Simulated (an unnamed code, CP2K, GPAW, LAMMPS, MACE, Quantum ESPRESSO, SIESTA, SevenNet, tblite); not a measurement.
**GPAW runs on liquid N-methylformamide at 298 K (108 atoms)**

Aim: run liquid N-methylformamide at 298 K (108 atoms) in GPAW and see how near its forces come to a plane-wave reference.

Program: GPAW 26.7.0. Level of theory: the method is named at each step. Results are calculated unless marked as measured.

## Step 1: Set-up

The cell holds 108 atoms: 24 C, 12 N, 12 O and 60 H. Its edges and angles: a = 10.550 Å, b = 10.550 Å, c = 10.550 Å, α = 90.0°, β = 90.0°, γ = 90.0°. 12 N-methylformamide placed at random, at 1 g/cm³; overlaps pushed apart, then 10 ps at 398 K with MMFF94 bonds, angles, torsions, charges and radii (Halgren, J. Comput. Chem. 17, 490 (1996)) in harmonic and 12-6 forms. Snapshot after 20 ps at 298 K and fixed volume.

The yardstick, on the same geometry:

```
method                                           : Kohn-Sham DFT, PBE, PAW, plane waves (unnamed code); cutoff 420 eV, Γ point, fermi-dirac smearing of 0.05 eV; PAW set soft_2
r.m.s. force component                           : 0.9321 eV/Å
longest force                                    : 3.73 eV/Å
pressure                                         : 2.363 GPa
gap (highest filled to lowest empty level) : 4.049 eV
SCF cycles                                       : 11
time                                             : 12 s on 4 threads of Arm Neoverse V1, shared host
CPU time                                         : 47 s
```

## Step 2: PBE, LCAO dzp, h 0.18 Å

Method: Kohn-Sham DFT, PBE, PAW, atomic orbitals (dzp).

run.py

```python
import numpy as np
from ase.io import read
from gpaw import GPAW, FermiDirac
from ase.parallel import parprint as print

atoms = read("structure.xyz")
atoms.calc = GPAW(
    mode="lcao",
    basis="dzp",
    h=0.18,
    xc="PBE",
    kpts={"size": (1, 1, 1), "gamma": True},
    occupations=FermiDirac(0.05),
    maxiter=200,
    symmetry={"point_group": False},
    txt="gpaw.txt",
)
energy = atoms.get_potential_energy(force_consistent=True)
forces = atoms.get_forces()
print(f"energy {energy:.6f} eV")
print("forces (eV/A)")
for i, (a, f) in enumerate(zip(atoms, forces)):
    print(f"{i:4d} {a.symbol:2s} {f[0]:10.5f} {f[1]:10.5f} {f[2]:10.5f}")
print(f"Fermi level {atoms.calc.get_fermi_level():.4f} eV")
for k in range(len(atoms.calc.get_ibz_k_points())):
    for s in range(atoms.calc.get_number_of_spins()):
        e = atoms.calc.get_eigenvalues(kpt=k, spin=s)
        n = np.searchsorted(e, atoms.calc.get_fermi_level())
        print(f"k {k} spin {s} levels about the Fermi level:", np.round(e[max(n - 6, 0):n], 4).tolist(), "|", np.round(e[n:n + 6], 4).tolist())
```

structure.xyz

```xyz
108
Lattice="10.55022 0.00000 0.00000 0.00000 10.55022 0.00000 0.00000 0.00000 10.55022" Properties=species:S:1:pos:R:3 pbc="T T T"
C 4.46696 10.45464 2.75635
N 3.07075 10.25882 2.70138
C 2.21776 0.46927 3.45910
O 2.54303 1.31350 4.29658
H 4.89256 10.16978 1.78404
H 4.62427 0.99911 2.92410
H 4.86513 9.88819 3.60775
H 2.67976 9.67392 1.98312
H 1.15441 0.23379 3.23660
C 0.94773 5.73510 8.87041
N 0.38973 6.29943 10.13285
C 9.66991 6.80996 10.10743
O 9.03194 6.84467 9.05072
H 0.35280 5.91688 7.98504
H 1.95095 6.09940 8.66173
H 0.91449 4.68746 9.05378
H 1.01324 6.42772 0.43298
H 9.37535 7.27459 0.51316
C 6.59684 3.06568 2.13716
N 7.49762 4.14413 1.95401
C 8.43733 4.32538 2.97717
O 8.81798 3.47904 3.75799
H 7.05525 2.19455 2.53786
H 5.84134 3.38778 2.90521
H 6.07608 2.77576 1.18764
H 7.32586 4.98108 1.37912
H 8.98784 5.24947 2.77450
C 2.87388 2.40007 7.08700
N 3.87794 2.83178 6.04728
C 4.74844 3.87773 6.32222
O 4.97464 4.32686 7.42261
H 1.90326 2.73208 6.63092
H 2.98033 1.29947 7.14915
H 3.08256 2.85795 8.07324
H 3.71410 2.57446 5.09101
H 5.28840 4.16048 5.43663
C 4.10235 5.05334 0.59155
N 4.89551 5.25781 9.96542
C 5.94167 6.07207 10.05942
O 6.51339 6.38911 0.56117
H 4.33656 5.84514 1.37438
H 3.06494 5.17003 0.30902
H 4.40282 4.05181 0.95838
H 4.65518 4.89572 8.99754
H 6.37814 6.21788 9.10505
C 1.13035 3.26403 1.54170
N 1.62252 3.78690 2.77914
C 1.62864 5.07487 3.17678
O 1.46310 6.05994 2.43752
H 0.32347 2.47571 1.75134
H 0.81110 4.13569 0.96134
H 1.84207 2.79855 0.93391
H 1.99283 3.07971 3.39675
H 1.82202 5.22088 4.23845
C 7.59901 6.94067 4.95206
N 6.91061 7.48158 3.84492
[... 48 atom lines left out ...]
H 0.60822 0.35217 8.18739
H 2.10414 0.10413 9.17310
H 9.85855 0.70402 10.07557
H 9.96743 10.21557 1.46142
```

Launch:

```sh
> OMP_NUM_THREADS=1 mpirun -np 2 gpaw python run.py > output.txt
```

The log of the run:

```text
energy -597.940688 eV
forces (eV/A)
   0 C     0.56635    0.97694    0.05125
   1 N    -1.19270    1.09771    1.19473
   2 C    -0.15878   -1.74984   -1.77020
   3 O     0.61606    1.28607    0.86787
   4 H     0.49609   -0.23921   -0.15721
   5 H     0.40504   -0.13137    0.07769
   6 H     0.76496   -0.26021    0.26109
   7 H    -1.00091   -0.74096   -0.84067
   8 H    -0.35239   -0.08014   -0.04788
   9 C    -0.14934    0.79757    1.63100
  10 N     0.42637    0.45588   -0.26204
  11 C     2.01421    0.13010    0.12785
  12 O    -1.53135    0.14937   -0.92727
  13 H    -0.84632    0.61012   -0.42487
  14 H     0.88514    0.19498    0.09645
  15 H     0.54244   -1.96615   -0.23172
  16 H    -0.69222   -0.19926   -0.46161
  17 H    -0.50532    0.16715    0.59934
  18 C    -2.33984    0.76408   -0.67056
  19 N     2.16887    0.18573    1.59825
  20 C    -0.56115    0.46972   -3.53996
  21 O     0.27367   -1.61989    2.18011
  22 H     1.18015   -1.35269    0.55858
  23 H    -0.34550   -0.32343   -0.25080
[...]
100 N     2.45704   -1.26993   -0.21480
 101 C    -2.39924    3.20272   -0.85095
 102 O     3.57866   -3.26474    0.83450
 103 H     0.38691   -1.60334   -0.78383
 104 H     0.46106   -0.48801    0.09528
 105 H     0.23200    0.24165    0.65983
 106 H    -1.15814    1.30274   -0.47921
 107 H    -1.41598    0.02784    0.96836
Fermi level 0.6453 eV
k 0 spin 0 levels about the Fermi level: [-1.4637, -1.4151, -1.3453, -1.281, -1.2009, -0.9053] | [3.1283, 3.1837, 3.3459, 3.4524, 3.4696, 3.5625]
```

gpaw.txt:

```text
Input parameters:
  mode=LCAO(),
  basis={'default': 'dzp'},
  h=0.18,
  kpts=MonkhorstPack(size=(1, 1, 1), gamma=True),
  maxiter=200,
  occupations=Occupations(name='fermi-dirac', width=0.05, fixmagmom=False),
  symmetry=Symmetry(point_group=False),
  xc=XC(name='PBE')
Unit cell  # Å
| periodic |         x |         y |         z |   lengths |    angles |
|----------|-----------|-----------|-----------|-----------|-----------|
|      yes | 10.550220 |  0.000000 |  0.000000 | 10.550220 | 90.000000 |
|      yes |  0.000000 | 10.550220 |  0.000000 | 10.550220 | 90.000000 |
|      yes |  0.000000 |  0.000000 | 10.550220 | 10.550220 | 90.000000 |
Number of symmetries: 1
Symmetry operations  # r_c * U_cc + t_c -> r_c
|   | kind |            matrix            |
|---|------|------------------------------|
| 0 |  E   |  1, 0, 0,  0, 1, 0,  0, 0, 1 |
BZ-sampling:
  Number of BZ points: 1
  Number of IBZ points: 1
  Monkhorst-Pack size: [1, 1, 1]
  Monkhorst-Pack shift: [0, 0, 0]
[... lines left out ...]
        l=0, rc=6.4219 Bohr: 1s-sz confined orbital
        l=0, rc=3.6094 Bohr: 1s-dz split-valence wave
        l=1, rc=6.4219 Bohr: p-type Gaussian polarization
      Number of RI-basis functions 0
Reference energy: -67683.370170  # eV
eigensolver:
density mixing:
  MSR1-Mixer
occupation numbers:
  Fermi-Dirac:
    width: 0.0500  # eV
FastPoissonSolver using
    Stencil: 6*3+1=19 point O(h^6) finite-difference Laplacian
xc functional:
  name: PBE with 2 nearest neighbor stencil
interpolation: tri-quintic # 5. degree polynomial
convergence criteria:
- Maximum [total energy] change in last 3 cyles: 0.0005 eV / valence electron
- Maximum integral of absolute [dens]ity change: 0.0001 electrons / valence electron
- Maximum integral of absolute [eigenst]ate change: 4e-08 eV^2 / valence electron
maximum number of iterations: 200
SCF iterations
|iter     |      energy | eigst |  dens |
|---------|-------------|-------|-------|
|iter:   1| -618.985265 |      c|       |
|iter:   2| -614.778522 |      c| -0.78 |
|iter:   3| -598.324708 |      c| -0.82 |
|iter:   4| -598.025296 |      c| -1.43 |
|iter:   5| -597.975716 |      c| -1.97 |
|iter:   6| -597.940438c|      c| -2.26 |
|iter:   7| -597.940889c|      c| -2.84 |
|iter:   8| -597.940692c|      c| -3.25 |
|iter:   9| -597.940690c|      c| -3.66 |
|iter:  10| -597.940688c|      c| -4.13c|
Converged in 10 steps
Energy contributions relative to reference atoms: (reference = -67683.370170)
Energy contributions:
  Kinetic:         522.530267
  Coulomb:        -561.821477
  Zero:              6.208554
  External:          0.000000
  Xc:             -564.858031
  Entropy:          -0.000000
  Spinorbit:         0.000000
  ----------------------------
  Free energy:    -597.940688
  Extrapolated:   -597.940688
dipole moment: (-55.727691, -15.171346, 22.900958)  # |e|*Ang
Fermi level: 0.645
Eigenvalues  # (at kpt = [0.000, 0.000, 0.000])
| band index |      eig [eV] | occ [0-2] |
|------------|---------------|-----------|
|          0 |       -22.343 |     2.000 |
|        ... |               |           |
|        136 |        -1.549 |     2.000 |
|        137 |        -1.473 |     2.000 |
[...]
|        151 |         3.811 |     0.000 |
|        ... |               |           |
|        176 |         6.920 |     0.000 |
Gap: 4.034 eV
Transition (v -> c):
  (s=0, k=0, n=143, [0.00, 0.00, 0.00]) -> (s=0, k=0, n=144, [0.00, 0.00, 0.00])
No difference between direct/indirect transitions
```

Banners, paths, timers and routine set-up lines are dropped from the logs unmarked, and long logs keep their key lines alone; longer cuts are marked.

Against the reference:

| Quantity | Value |
| --- | --- |
| r.m.s. force component | 1.138 eV/Å |
| r.m.s. difference of force components | 399.9 meV/Å |
| longest difference of force vectors | 1610 meV/Å |
| force difference over r.m.s. force | 42.9 % |
| slope of forces against the reference's | 1.154 |
| correlation of force components | 0.9447 |
| gap (highest filled to lowest empty level) | 4.034 eV |
| gap difference | -0.0157 eV |

This run lies far from the reference in forces at the same functional.

Length of the force difference by element (eV/Å):

```csv
element,atoms,mean,most
C,24,0.41,0.80
H,60,0.60,0.80
N,12,0.37,0.54
O,12,1.4,1.6
```

Levels nearest the highest filled one (eV from it): -0.56, -0.51, -0.44, -0.38, -0.30, 0.00, 4.03, 4.09, 4.25, 4.36, 4.37, 4.47.

A closer look about N29, one of the 12 N atoms: 9 atoms, nearest first, numbered in the order of the input, with positions taken from that point.

```csv
atom,x,y,z,distance (Å),bonds,Fx,Fy,Fz (eV/Å)
N29,0.00,0.00,0.00,0.00,3,0.55,1.75,2.81
H35,-0.16,-0.26,-0.96,1.00,1,-0.38,-0.61,-1.11
C30,0.87,1.05,0.27,1.39,3,-1.85,-3.14,-1.88
C28,-1.00,-0.43,1.04,1.51,4,0.67,0.17,-1.93
H36,1.41,1.33,-0.61,2.03,1,0.89,0.70,-1.45
H32,-1.97,-0.10,0.58,2.06,1,-0.11,-0.47,0.72
H33,-0.90,-1.53,1.10,2.09,1,-0.53,-0.15,0.12
H34,-0.80,0.03,2.03,2.18,1,0.10,0.23,-0.12
O31,1.10,1.50,1.38,2.31,1,0.62,1.50,2.76
```

Atoms are counted from 1 here, from 0 in the log.

Forces lie 43 % from the reference's.

## Step 3: PBE, LCAO szp(dzp), h 0.18 Å

Method: Kohn-Sham DFT, PBE, PAW, atomic orbitals (szp(dzp)).

run.py: that of step 2 with these lines changed.

```diff
@@ -3,3 +3,2 @@
 from gpaw import GPAW, FermiDirac
-from ase.parallel import parprint as print
 
@@ -8,3 +7,3 @@
     mode="lcao",
-    basis="dzp",
+    basis="szp(dzp)",
     h=0.18,
```

structure.xyz is that of step 2.

Launch:

```sh
> OMP_NUM_THREADS=1 python run.py > output.txt
```

The log of the run:

```text
energy -521.847222 eV
forces (eV/A)
   0 C     0.34357    0.88539    0.14136
   1 N    -0.56300    0.69273    1.25498
   2 C    -0.03914   -0.62106   -0.84216
   3 O     1.10741    2.42004    1.88769
   4 H     1.11586   -0.72530   -1.84046
   5 H     0.48399    1.68299    0.39328
   6 H     1.40085   -1.32509    1.82257
   7 H    -1.98374   -1.97066   -2.38927
   8 H    -2.05844   -0.78953   -0.67143
   9 C    -0.54001    1.33849    2.39122
  10 N     1.07090   -0.19112   -0.43518
  11 C     0.86255   -0.10092   -0.98718
[...]
103 H     0.09444   -3.69026   -0.84575
 104 H    -0.29699    0.38133   -1.28912
 105 H     2.11194    0.79166    0.78536
 106 H    -2.87687    2.70021   -0.59887
 107 H    -2.95592    0.76873    1.97174
Fermi level 0.0846 eV
k 0 spin 0 levels about the Fermi level: [-1.8545, -1.7698, -1.6556, -1.5569, -1.4763, -1.1321] | [2.5045, 2.5749, 2.6325, 2.7447, 2.9905, 2.9966]
```

gpaw.txt:

```text
Input parameters:
  mode=LCAO(),
  basis={'default': 'szp(dzp)'},
  h=0.18,
  kpts=MonkhorstPack(size=(1, 1, 1), gamma=True),
  maxiter=200,
  occupations=Occupations(name='fermi-dirac', width=0.05, fixmagmom=False),
  symmetry=Symmetry(point_group=False),
  xc=XC(name='PBE')
[... lines left out ...]
  Fermi-Dirac:
[... lines left out ...]
convergence criteria:
- Maximum [total energy] change in last 3 cyles: 0.0005 eV / valence electron
[... lines left out ...]
Converged in 10 steps
[... lines left out ...]
  Free energy:    -521.847222
[... lines left out ...]
Fermi level: 0.085
[... lines left out ...]
|          0 |       -23.135 |     2.000 |
|        ... |               |           |
|        136 |        -1.989 |     2.000 |
|        137 |        -1.958 |     2.000 |
[...]
|        151 |         3.231 |     0.000 |
|        ... |               |           |
|        176 |         7.866 |     0.000 |
Gap: 3.637 eV
Transition (v -> c):
  (s=0, k=0, n=143, [0.00, 0.00, 0.00]) -> (s=0, k=0, n=144, [0.00, 0.00, 0.00])
No difference between direct/indirect transitions
```

Against the reference:

```
r.m.s. force component                           : 1.693 eV/Å
r.m.s. difference of force components            : 1311 meV/Å
longest difference of force vectors              : 3171 meV/Å
force difference over r.m.s. force               : 140.7 %
slope of forces against the reference's          : 1.161
correlation of force components                  : 0.6389
gap (highest filled to lowest empty level) : 3.637 eV
gap difference                                   : -0.4127 eV
```

This is a coarse setting, run to see what it loses.

Against the first run (43 %), the force difference from the reference is 141 %, with 672 basis functions against 924: the smaller basis costs accuracy.

## Step 4: PBE, LCAO sz(dzp), h 0.18 Å

Method: Kohn-Sham DFT, PBE, PAW, atomic orbitals (sz(dzp)).

run.py: that of step 3 with these lines changed.

```diff
@@ -7,3 +7,3 @@
     mode="lcao",
-    basis="szp(dzp)",
+    basis="sz(dzp)",
     h=0.18,
```

structure.xyz is that of step 3.

The log of the run:

```text
energy -471.375721 eV
forces (eV/A)
   0 C     0.26875    0.91144    0.14319
   1 N    -0.33996    0.31810    0.98732
   2 C    -1.30894   -3.01981   -3.01911
   3 O     2.66027    6.29181    5.42341
   4 H     1.71148   -0.97938   -2.67487
   5 H     0.82574    2.53979    0.53840
[...]
105 H     3.05658    0.99019    0.77285
 106 H    -4.04024    3.80316   -0.96048
 107 H    -4.16307    1.15118    2.98769
Fermi level 0.2220 eV
k 0 spin 0 levels about the Fermi level: [-1.7959, -1.7139, -1.5762, -1.5351, -1.3577, -1.0097] | [2.3089, 2.4096, 2.4773, 2.6671, 2.7992, 2.8656]
```

gpaw.txt:

```text
Input parameters:
  mode=LCAO(),
  basis={'default': 'sz(dzp)'},
  h=0.18,
  kpts=MonkhorstPack(size=(1, 1, 1), gamma=True),
  maxiter=200,
  occupations=Occupations(name='fermi-dirac', width=0.05, fixmagmom=False),
[... lines left out ...]
  Fermi-Dirac:
[... lines left out ...]
convergence criteria:
- Maximum [total energy] change in last 3 cyles: 0.0005 eV / valence electron
[... lines left out ...]
Converged in 10 steps
[... lines left out ...]
  Free energy:    -471.375721
[... lines left out ...]
Fermi level: 0.222
[... lines left out ...]
|        ... |               |           |
|        176 |         8.474 |     0.000 |
Gap: 3.319 eV
Transition (v -> c):
  (s=0, k=0, n=143, [0.00, 0.00, 0.00]) -> (s=0, k=0, n=144, [0.00, 0.00, 0.00])
No difference between direct/indirect transitions
```

Compared with the plane-wave run:

```
r.m.s. force component                           : 2.88 eV/Å
r.m.s. difference of force components            : 2464 meV/Å
longest difference of force vectors              : 9469 meV/Å
force difference over r.m.s. force               : 264.3 %
slope of forces against the reference's          : 1.781
correlation of force components                  : 0.5763
gap (highest filled to lowest empty level) : 3.319 eV
gap difference                                   : -0.7307 eV
```

This is a coarse setting, run to see what it loses.

Against the first run (43 %), the force difference from the reference is 264 %, with 252 basis functions against 924: the smaller basis costs accuracy.

## Step 5: All runs compared

Differences are against the plane-wave reference, forces as r.m.s. over components; share is that over the reference's r.m.s. force, slope the least-squares factor from reference forces to these. Total energies of different programs have different zeros and aren't compared.

```csv
run,"Δ force, r.m.s. (meV/Å)",share (%),slope,Δ gap (eV),cores,CPU time,memory (GiB)
reference,-,-,-,-,4,47 s,1.2
"GPAW PBE, LCAO dzp, h 0.18 Å",400,42.9,1.154,-0.0157,2,-,-
"GPAW PBE, LCAO szp(dzp), h 0.18 Å (coarse)",1311,141,1.161,-0.413,1,-,-
"GPAW PBE, LCAO sz(dzp), h 0.18 Å (coarse)",2464,264,1.781,-0.731,1,-,-
```

Rows marked coarse were listed beforehand as settings not expected to be converged; some can still land near the reference.

CPU time is summed over cores on a shared host, where runs went side by side, so it is rough.

## Step 6: Outcome

* nearest in forces: GPAW PBE, LCAO dzp, h 0.18 Å, 43 %

What this shows: The PBE run in local orbitals, coarse settings apart, differs by 43 % (GPAW PBE, LCAO dzp, h 0.18 Å); basis, grid and potentials can all enter, and differences of this size make the forces unusable. Runs with settings chosen to be coarse differ by 141 % (GPAW PBE, LCAO szp(dzp), h 0.18 Å) to 264 % (GPAW PBE, LCAO sz(dzp), h 0.18 Å), their programs' other errors included. At the same functional, gaps differ from the reference's 4.05 eV by between -0.73 and -0.02 eV. The network of contacts between molecules at the start is that of the classical potential that made the cell, and needn't be the one that DFT or experiment would give. The reference's PBE has no dispersion term, which matters for the binding between molecules or layers. The density was typed from a rule of thumb and may lie off the real one at this temperature. The electronic-structure runs sample only Γ, in a cell whose shortest periodic width is 11 Å.

[Also dropped from logs without a mark: logging warnings of Python, and SIESTA's first energy breakdown and zero terms.]

[Logs are printed without paths, hosts, clocks, repeated set-up lines and the standing remarks that a program may print on its own settings, such as how far it seeks lower states.]

[Hosts, paths, dates, database ids (printed as entryN), source tags and the programs' standing remarks are cut or masked in the printed files.]

[The MMFF94 radii named for the starting cell were scaled by 0.96; in molecules described by MMFF94, hydrogen bound to N, O or S took a small fixed 12-6 site in their place.]

[This study's Quantum ESPRESSO runs used version 7.5.]
